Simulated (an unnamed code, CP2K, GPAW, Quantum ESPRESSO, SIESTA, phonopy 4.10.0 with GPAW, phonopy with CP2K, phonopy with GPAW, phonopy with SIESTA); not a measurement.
# Sn (I4_1/amd): modes at Γ in several programs

Aim: the zone-centre modes of Sn (I4_1/amd) from the forces on displaced atoms, in more than one program.

Program: GPAW 26.7.0. Level of theory: DFT LDA, scalar-relativistic, plane waves, GPAW PAW setups (first level). Results are calculated unless marked as measured.

**1. The structure**

It takes space group I4_1/amd (No. 141, tetragonal). The conventional cell has a = 5.880 Å, b = 5.880 Å, c = 3.199 Å, α = 90.00°, β = 90.00°, γ = 90.00°. Nearest to Sn lie 6 Sn at 3.05 to 3.20 Å.

**2. A first look**

A cheap run with smearing and empty bands tells whether the crystal has a gap, which sets the smearing width and the k meshes later on.

This step: DFT LDA, scalar-relativistic, plane waves, PAW; PAW set soft_1 (unnamed code).

input.yaml

```yaml
crystal:
  lattice:
    - [-2.9401404553, 2.9401404553, 1.5993019889]
    - [2.9401404553, -2.9401404553, 1.5993019889]
    - [2.9401404553, 2.9401404553, -1.5993019889]
  atoms:
    - { symbol: Sn, position: [0.75, 0.25, 0.5] }
    - { symbol: Sn, position: [0.0, 0.0, 0.0] }
kpoints:
  mp_grid: { grid: [6, 6, 6] }
hamiltonian:
  xc: lda
  pseudopotentials: { kind: paw, paw: { folder: soft_1 }, xc_functional: pbe }
scf:
  occupations: { method: gaussian, width: 0.1 }
output:
  forces: true
  stress: true
  eigenvalues: true
```

The run is started by

```console
$ dft run input.yaml --threads 4 --pin off --max-ram 9216MiB --backend cpu --events-out ev --progress --plain --runs-dir out
```

Numbers of over 12 decimals in the logs are rounded to 6 here.

The log of the run:

```text
Engine: dft, x86_64-unknown-linux-gnu
Pseudopotentials: kind: paw
Pseudopotential: Sn, paw, valence charge 14, recommended cutoff 420 eV (normal), soft_1/Sn.paw
Functional definition: SPW92
  exchange = slater_x
  correlation = pw_c
Crystal: 2 atoms, lattice volume = 55.300 Å³
Basis set: ecut = 420 eV, 1109 PW (Γ)
Bands: 18, of which v1, the nominal top of the filled ones, is band 14 counted from 1 (13 counted from 0)
Symmetry: 16 space group operations
Space group: I41/amd (ITA 141), of the structure as read, at distance tolerance 3.8e-5 Å
k-points: 30 of 216
Non-local potential: Sn, projectors of the file, l = 0: 2, l = 1: 2, l = 2: 2, l = 3: 1
PAW form: soft (Blöchl's): semilocal exchange-correlation on the pseudo side does not see the compensation charge
PAW frozen core: Sn, regenerated for the run's functional, and the local potential with it (the file was generated under x = pbe(κ = 0.804, μ = 0.219515), c = pbe(β = 0.066725))
[...]
E_ewald      = -2667.740604
  E_core_change = 0.849782  (= ΣΔE_core)
  E_smearing   = -0.007263  (= −TS)
  E_closure    = 0.000000  (closes the sum)
  Σ components = -11759.148587   (vs F -11759.148587, Δ=0.00e0)
--- Forces (eV/Å), atoms counted from 1 ---
  atom   1  Sn     0.00000000     0.00000000     0.00000000
  atom   2  Sn    -0.00000000     0.00000000     0.00000000
  max |Σ_I F_I| component: 1.04e-17 eV/Å
--- Stress (GPa, compression-positive) ---
       -2.480294       0.000000       0.000000
        0.000000      -2.480294       0.000000
       -0.000000      -0.000000      -3.676339
  P = ⅓ Tr σ = -2.8790 GPa (-28.790 kbar)
--- Band table (eV; the first three rows and the last of 30) ---
  k-point 0: bands = [... 10 lower, -0.8511, 6.3282, 8.2569, 8.2569, 13.2900, 16.2256, 16.2256, 16.8260]
  k-point 1: bands = [... 10 lower, -0.6060, 4.9300, 8.5479, 9.2368, 14.3844, 14.6625, 15.0919, 16.6332]
  k-point 2: bands = [... 10 lower, 0.1278, 2.9875, 9.4035, 10.3994, 12.5818, 13.2731, 16.2135, 16.3209]
  k-point 29: bands = [... 10 lower, 2.5932, 2.5932, 5.5153, 5.5153, 15.1527, 15.1527, 19.2284, 19.2284]
[key lines of the parts left out:]
SCF converged after 7 iterations
Free energy (F): -11759.148587 eV
Fermi energy:    10.297840 eV
```

The job ended after 0.44 s (4 threads of Intel Xeon 6975P-C (Granite Rapids), shared host; peak memory 0.42 GiB).

Numbers from this step:

- pressure: -2.879 GPa
- volume per atom: 27.65 Å³
- gap on the k-mesh: 0 eV

No gap opens on this mesh, so smearing is kept; the start stands at -2.9 GPa.

**3. The level's own cell, Quantum ESPRESSO LDA**

A level has its own equilibrium cell, which is sought here; levels that aren't relaxed below take the first one's cell. Plane waves with GBRV ultrasoft potentials: the basis doesn't move with the atoms and converges with the cutoff.

This step: DFT LDA, plane waves, GBRV ultrasoft pseudopotentials (Quantum ESPRESSO 7.5).

relax.py

```python
import os
import numpy as np
from ase.io import read, write
from ase.calculators.espresso import Espresso, EspressoProfile
from ase.constraints import FixSymmetry
from ase.optimize import BFGS
from ase.filters import FrechetCellFilter

def calculator(label):
    return Espresso(profile=EspressoProfile(command='mpirun -n 4 pw.x -nk 4', pseudo_dir=os.path.abspath('pseudo')), directory=label,
                    pseudopotentials={'Sn': 'Sn.upf'}, kpts=(14, 14, 14),
                    input_data=dict(ecutwfc=54.0, ecutrho=324.0, occupations='smearing', smearing='fd', degauss=0.00735, conv_thr=1e-10,
                                    mixing_beta=0.7, electron_maxstep=200, tprnfor=True, tstress=True))

atoms = read('POSCAR')
atoms.set_constraint(FixSymmetry(atoms, symprec=1e-3))
atoms.calc = calculator('relax')
opt = BFGS(FrechetCellFilter(atoms), trajectory='relax.traj')
if not opt.run(fmax=0.002, steps=80):
    raise RuntimeError('relaxation not converged')
print('cell', atoms.cell.cellpar().round(4), 'volume per atom', round(atoms.get_volume() / len(atoms), 4))
```

POSCAR

```
Sn
 1.0000000000000000
    -2.9401404552999999    2.9401404552999999    1.5993019889000000
     2.9401404552999999   -2.9401404552999999    1.5993019889000000
     2.9401404552999999    2.9401404552999999   -1.5993019889000000
 Sn 
   2
Direct
  0.7500000000000000  0.2500000000000001  0.5000000000000000
 -0.0000000000000000  0.0000000000000000  0.0000000000000000
```

The run is started by

```console
$ python relax.py
```

The log of the run:

```text

```

The run was cut off at its time limit.

The time allotted to this level ran out, so this level gives no phonons.

**4. The level's own cell, GPAW LDA**

A level has its own equilibrium cell, which is sought here; levels that aren't relaxed below take the first one's cell. Plane waves don't move with the atoms and converge with the cutoff; the PAW setups add fixed atomic parts.

This step: DFT LDA, scalar-relativistic, plane waves, GPAW PAW setups (GPAW 26.7.0).

relax.py

```python
import os
import numpy as np
from ase.io import read, write
from gpaw import GPAW, PW, FermiDirac
from ase.constraints import FixSymmetry
from ase.optimize import BFGS
from ase.filters import FrechetCellFilter

def calculator(label):
    return GPAW(mode=PW(650), xc='LDA', kpts={'size': (14, 14, 14), 'gamma': True}, occupations=FermiDirac(0.1),
                convergence={'forces': 1e-4, 'density': 1e-7}, maxiter=200, txt=label + '.txt')

atoms = read('POSCAR')
atoms.set_constraint(FixSymmetry(atoms, symprec=1e-3))
atoms.calc = calculator('relax')
opt = BFGS(FrechetCellFilter(atoms), trajectory='relax.traj')
if not opt.run(fmax=0.002, steps=80):
    raise RuntimeError('relaxation not converged')
print('cell', atoms.cell.cellpar().round(4), 'volume per atom', round(atoms.get_volume() / len(atoms), 4))
```

POSCAR is that of step 3.

The run is started by

```console
$ mpirun -n 4 gpaw python relax.py
```

The log of the run:

```text
[clock times left out]
Step          Energy          fmax
BFGS:    0       -9.432023        0.529125
BFGS:    1       -9.442842        0.435120
BFGS:    2       -9.463632        0.043846
BFGS:    3       -9.463814        0.006324
BFGS:    4       -9.463815        0.003283
BFGS:    5       -9.463815        0.002615
BFGS:    6       -9.463816        0.001876
cell [  4.3689   4.3689   4.3689  97.3969  97.3969 137.9462] volume per atom 26.0684
cell [  4.3689   4.3689   4.3689  97.3969  97.3969 137.9462] volume per atom 26.0684
cell [  4.3689   4.3689   4.3689  97.3969  97.3969 137.9462] volume per atom 26.0684
cell [  4.3689   4.3689   4.3689  97.3969  97.3969 137.9462] volume per atom 26.0684
```

Step by step:

```tsv
step	energy less that of the first step (eV)	volume (Å³)
1	0.0000	55.30
2	-0.0108	54.68
3	-0.0316	51.92
4	-0.0318	52.16
5	-0.0318	52.14
6	-0.0318	52.14
7	-0.0318	52.14
```

```tsv
conventional cell, symmetrised	before	after	change
a (Å)	5.880	5.767	-1.9 %
b (Å)	5.880	5.767	-1.9 %
c (Å)	3.199	3.135	-2.0 %
volume (Å³/atom)	27.65	26.07	-5.7 %
```

Final coordinates:

```
Sn
1.0
    -2.88355    2.88355    1.56758
     2.88355   -2.88355    1.56758
     2.88355    2.88355   -1.56758
Sn
2
Direct
  0.75000 0.25000 0.50000
  0.00000 0.00000 0.00000
```

Worked out from the results:

* volume per atom: 26.07 Å³

The cutoff is raised for this step, since the stress converges more slowly than the forces and a low one would shrink the cell.

**5. Displaced cells, GPAW LDA (own cell)**

At the zone centre all cells move alike, so single atoms of the unit cell are moved, by 0.01 Å along the few directions that symmetry leaves unlike.

forces.py

```python
import os
import numpy as np
from ase.io import read, write
from gpaw import GPAW, PW, FermiDirac
from glob import glob
from ase.parallel import parprint, world

def calculator(label):
    return GPAW(mode=PW(500), xc='LDA', kpts={'size': (14, 14, 14), 'gamma': True}, occupations=FermiDirac(0.1),
                convergence={'forces': 1e-4, 'density': 1e-7}, maxiter=200, txt=label + '.txt')

forces = []
for name in sorted(glob('POSCAR-*')):
    atoms = read(name, format='vasp')
    atoms.calc = calculator(name.replace('POSCAR', 'disp'))
    forces.append(atoms.get_forces())
    parprint(name, 'energy', round(atoms.get_potential_energy(), 6), 'eV  largest force', round(float(abs(forces[-1]).max()), 5), 'eV/A', flush=True)
if world.rank == 0:
    np.save('forces.npy', np.array(forces))
```

POSCAR

```
Sn
 1.0000000000000000
    -2.8835509999999998    2.8835509999999998    1.5675775999999999
     2.8835509999999993   -2.8835510000000006    1.5675776000000001
     2.8835510000000002    2.8835510000000011   -1.5675775999999999
 Sn 
   2
Direct
  0.7499999999999999  0.2500000000000001  0.4999999999999999
 -0.0000000000000000  0.0000000000000000  0.0000000000000000
```

displace.py

```python
import phonopy
from phonopy.interface.calculator import read_crystal_structure, write_supercells_with_displacements

cell, info = read_crystal_structure('POSCAR', interface_mode='vasp')
ph = phonopy.Phonopy(cell, supercell_matrix=[1, 1, 1], primitive_matrix='P')
ph.generate_displacements(distance=0.01)
write_supercells_with_displacements('vasp', ph.supercell, ph.supercells_with_displacements)
ph.save('phonopy_disp.yaml')
print(len(ph.supercells_with_displacements), 'displaced supercells of', len(ph.supercell), 'atoms')
```

The run is started by

```console
$ python displace.py
$ mpirun -n 4 gpaw python forces.py
```

The log of the run:

```text
POSCAR-001 energy -9.426874 eV  largest force 0.02585 eV/A
```

Worked out from the results:

- net force left over, by displaced cell: 0 eV/Å

The largest force component is 0.026 eV/Å.

**6. Force constants by phonopy, GPAW LDA (own cell)**

Forces over shifts give the constants, symmetry fills in the rest, and the drift of the forces is removed so that the acoustic modes vanish at Γ.

phonons.py

```python
import numpy as np
import phonopy

ph = phonopy.load('phonopy_disp.yaml', produce_fc=False, is_nac=False)
f = np.load('forces.npy')
ph.forces = f - f.mean(axis=1, keepdims=True)
ph.produce_force_constants()
ph.symmetrize_force_constants()
ph.run_qpoints([[0, 0, 0]])
print('THz', np.round(ph.qpoints.frequencies[0], 3))
ph.set_irreps([0, 0, 0], degeneracy_tolerance=0.05)
ph.show_irreps()
```

The run is started by

```console
$ python phonons.py
```

The log of the run:

```text
THz [0.    0.    0.    1.357 4.003 4.003]

-------------------------------
  Irreducible representations
-------------------------------
q-point: [0. 0. 0.]
Point group: 4/mmm
Point group at q-point: 4/mmm

Original rotation matrices:

     1         2         3         4         5         6
 --------  --------  --------  --------  --------  --------
  1  0  0   0  1  0   0  1 -1   1  0 -1  -1  0  0   0 -1  0
  0  1  0   0  1 -1   1  0 -1   1  0  0  -1  0  1  -1  0  0
  0  0  1  -1  1  0   0  0 -1   1 -1  0  -1  1  0   0  0 -1

     7         8         9        10        11        12
 --------  --------  --------  --------  --------  --------
  0 -1  1  -1  0  1  -1  0  0   0 -1  0   0 -1  1  -1  0  1
  0 -1  0   0 -1  1   0 -1  0   0 -1  1  -1  0  1  -1  0  0
  1 -1  0   0  0  1   0  0 -1   1 -1  0   0  0  1  -1  1  0

    13        14        15        16
 --------  --------  --------  --------
  1  0  0   0  1  0   0  1 -1   1  0 -1
  1  0 -1   1  0  0   0  1  0   0  1 -1
  1 -1  0   0  0  1  -1  1  0   0  0 -1

Transformation matrix:

-0.500  0.500  0.500
 0.500 -0.500  0.500
 0.500  0.500 -0.500

Rotation matrices after transformation matrix:

     E        C4        C2        C4        C2'      C2''
 --------  --------  --------  --------  --------  --------
  1  0  0   0 -1  0  -1  0  0   0  1  0   1  0  0   0 -1  0
  0  1  0   1  0  0   0 -1  0  -1  0  0   0 -1  0  -1  0  0
  0  0  1   0  0  1   0  0  1   0  0  1   0  0 -1   0  0 -1

    C2'      C2''        i        S4        sgh       S4
 --------  --------  --------  --------  --------  --------
 -1  0  0   0  1  0  -1  0  0   0  1  0   1  0  0   0 -1  0
  0  1  0   1  0  0   0 -1  0  -1  0  0   0  1  0   1  0  0
  0  0 -1   0  0 -1   0  0 -1   0  0 -1   0  0 -1   0  0 -1

    sgv       sgd       sgv       sgd
 --------  --------  --------  --------
 -1  0  0   0  1  0   1  0  0   0 -1  0
  0  1  0   1  0  0   0 -1  0  -1  0  0
  0  0  1   0  0  1   0  0  1   0  0  1

Character table:

  1 (  -0.000): Not found. Try adjusting tolerance value in IRREPS.
    ( 3,   0.0) ( 1,   0.0) ( 1, 180.0) ( 1,   0.0) ( 1, 180.0) ( 1, 180.0)
    ( 1, 180.0) ( 1, 180.0) ( 3, 180.0) ( 1, 180.0) ( 1,   0.0) ( 1, 180.0)
    ( 1,   0.0) ( 1,   0.0) ( 1,   0.0) ( 1,   0.0)

  4 (   1.357): B1g
    ( 1,   0.0) ( 1, 180.0) ( 1,   0.0) ( 1, 180.0) ( 1,   0.0) ( 1, 180.0)
    ( 1,   0.0) ( 1, 180.0) ( 1,   0.0) ( 1, 180.0) ( 1,   0.0) ( 1, 180.0)
    ( 1,   0.0) ( 1, 180.0) ( 1,   0.0) ( 1, 180.0)

  5 (   4.003): Eg
    ( 2,   0.0) ( 0,   0.0) ( 2, 180.0) ( 0,   0.0) ( 0,   0.0) ( 0,   0.0)
    ( 0,   0.0) ( 0,   0.0) ( 2,   0.0) ( 0,   0.0) ( 2, 180.0) ( 0,   0.0)
    ( 0,   0.0) ( 0,   0.0) ( 0,   0.0) ( 0,   0.0)
```

Worked out from the results:

```
highest optical zone-centre mode (no LO-TO term) : 133.5 cm⁻¹
lowest optical zone-centre mode                  : 45.26 cm⁻¹
```

No LO-TO term; unit eigenvectors of the mass-weighted matrix. Modes at Γ:

```tsv
mode	frequency (cm⁻¹)
1	0.0
2	0.0
3	0.0
4	45.3
5	133.5
6	133.5
```

Displacements in mode 4 (45.3 cm⁻¹), the largest set to 1:
```
Sn1  0.00  0.00 -1.00
Sn2  0.00  0.00  1.00
```

Displacements in mode 5 (133.5 cm⁻¹), the largest set to 1:
```
Sn1  0.00  1.00  0.00
Sn2  0.00 -1.00  0.00
```

The lowest optical mode at Γ lies at 45 cm⁻¹.

**7. The level's own cell, CP2K LDA DZVP-MOLOPT-SR-GTH**

A level has its own equilibrium cell, which is sought here; levels that aren't relaxed below take the first one's cell. Gaussian orbitals (DZVP-MOLOPT-SR-GTH) carry the states and a plane-wave grid the density; both limit the forces.

This step: DFT LDA, Gaussian and plane waves, DZVP-MOLOPT-SR-GTH basis, GTH pseudopotentials (CP2K 2026.2).

relax.py

```python
import os
import numpy as np
from ase.io import read, write
from ase.units import Rydberg
from ase.calculators.cp2k import CP2K
from ase.constraints import FixSymmetry
from ase.optimize import BFGS
from ase.filters import FrechetCellFilter

INP = '''&FORCE_EVAL
 &DFT
  &XC
   &XC_FUNCTIONAL PADE
   &END
  &END
  &MGRID
   REL_CUTOFF 60
  &END
  &QS
   EPS_DEFAULT 1E-12
  &END
  &KPOINTS
   SCHEME MONKHORST-PACK 16 16 16
   GAMMA_CENTERED T
  &END
  &SCF
   EPS_SCF 2E-8
   SCF_GUESS ATOMIC
   ADDED_MOS 8
   &DIAGONALIZATION
   &END
   &MIXING
    METHOD BROYDEN_MIXING
    ALPHA 0.2
    NBUFFER 10
   &END
   &SMEAR
    METHOD FERMI_DIRAC
    ELECTRONIC_TEMPERATURE 1160
   &END
  &END
 &END
&END'''

def calculator(label):
    return CP2K(command='mpirun -n 4 cp2k.psmp -s', label=label, xc=None, basis_set='DZVP-MOLOPT-SR-GTH', basis_set_file='BASIS_MOLOPT',
                potential_file='GTH_POTENTIALS', pseudo_potential='GTH-PADE', cutoff=800 * Rydberg, max_scf=200,
                stress_tensor=True, print_level='MEDIUM', inp=INP)

atoms = read('POSCAR')
atoms.set_constraint(FixSymmetry(atoms, symprec=1e-3))
atoms.calc = calculator('relax')
opt = BFGS(FrechetCellFilter(atoms), trajectory='relax.traj')
if not opt.run(fmax=0.002, steps=80):
    raise RuntimeError('relaxation not converged')
print('cell', atoms.cell.cellpar().round(4), 'volume per atom', round(atoms.get_volume() / len(atoms), 4))
```

POSCAR is that of step 5.

The run is started by

```console
$ python relax.py
```

The log of the run:

```text
[clock times left out]
Step          Energy          fmax
BFGS:    0     -194.016326        0.022087
BFGS:    1     -194.016334        0.020026
BFGS:    2     -194.016375        0.002375
BFGS:    3     -194.016376        0.001972
cell [  4.3703   4.3703   4.3703  97.3652  97.3652 138.0401] volume per atom 26.0551
```

Relaxation path:

```tsv
step	energy less that of the first step (eV)	volume (Å³)
1	0.0000	52.14
2	0.0000	52.13
3	0.0000	52.11
4	-0.0001	52.11
```

```tsv
conventional cell, symmetrised	before	after	change
a (Å)	5.767	5.771	+0.1 %
b (Å)	5.767	5.771	+0.1 %
c (Å)	3.135	3.130	-0.2 %
volume (Å³/atom)	26.07	26.06	-0.1 %
```

Final coordinates:

```xyz
2
Lattice="-2.8854 2.8854 1.5648 2.8854 -2.8854 1.5648 2.8854 2.8854 -1.5648" Properties=species:S:1:pos:R:3 pbc="T T T"
Sn    0.0000    2.8854    0.7824
Sn    0.0000    0.0000    0.0000
```

Numbers from this step:

| Quantity | Value |
| --- | --- |
| volume per atom | 26.06 Å³ |

Its volume is 0.1 % below that of the first level.

**8. Displaced cells, CP2K LDA DZVP-MOLOPT-SR-GTH (own cell)**

forces.py

```python
import os
import numpy as np
from ase.io import read, write
from ase.units import Rydberg
from ase.calculators.cp2k import CP2K
from glob import glob

INP = '''&FORCE_EVAL
 &DFT
  &XC
   &XC_FUNCTIONAL PADE
   &END
  &END
  &MGRID
   REL_CUTOFF 60
  &END
  &QS
   EPS_DEFAULT 1E-12
  &END
  &KPOINTS
   SCHEME MONKHORST-PACK 16 16 16
   GAMMA_CENTERED T
  &END
  &SCF
   EPS_SCF 2E-8
   SCF_GUESS ATOMIC
   ADDED_MOS 8
   &DIAGONALIZATION
   &END
   &MIXING
    METHOD BROYDEN_MIXING
    ALPHA 0.2
    NBUFFER 10
   &END
   &SMEAR
    METHOD FERMI_DIRAC
    ELECTRONIC_TEMPERATURE 1160
   &END
  &END
 &END
&END'''

def calculator(label):
    return CP2K(command='mpirun -n 4 cp2k.psmp -s', label=label, xc=None, basis_set='DZVP-MOLOPT-SR-GTH', basis_set_file='BASIS_MOLOPT',
                potential_file='GTH_POTENTIALS', pseudo_potential='GTH-PADE', cutoff=800 * Rydberg, max_scf=200,
                stress_tensor=False, print_level='MEDIUM', inp=INP)

forces = []
for name in sorted(glob('POSCAR-*')):
    atoms = read(name, format='vasp')
    atoms.calc = calculator(name.replace('POSCAR', 'disp'))
    forces.append(atoms.get_forces())
    print(name, 'energy', round(atoms.get_potential_energy(), 6), 'eV  largest force', round(float(abs(forces[-1]).max()), 5), 'eV/A', flush=True)
    atoms.calc.close()
np.save('forces.npy', np.array(forces))
```

POSCAR

```
Sn
 1.0000000000000000
    -2.8854164000000000    2.8854163999999987    1.5647539999999989
     2.8854163999999995   -2.8854163999999995    1.5647539999999989
     2.8854163999999995    2.8854163999999991   -1.5647540000000000
 Sn 
   2
Direct
  0.7500000000000000  0.2500000000000000  0.5000000000000000
 -0.0000000000000000  0.0000000000000000  0.0000000000000000
```

displace.py is that of step 5.

The run is started by

```console
$ python displace.py
$ python forces.py
```

The log of the run:

```text
POSCAR-001 energy -194.016215 eV  largest force 0.02398 eV/A
```

The largest force component is 0.024 eV/Å.

(Part 1 of 2 ends here.)

[Host names and launcher messages were left out of these logs when they were recorded.]

[Logs are printed without paths, hosts, clocks, repeated set-up lines and the standing remarks that a program may print on its own settings, such as how far it seeks lower states.]

[Hosts, paths, dates, database ids (printed as entryN), source tags and the programs' standing remarks are cut or masked in the printed files.]
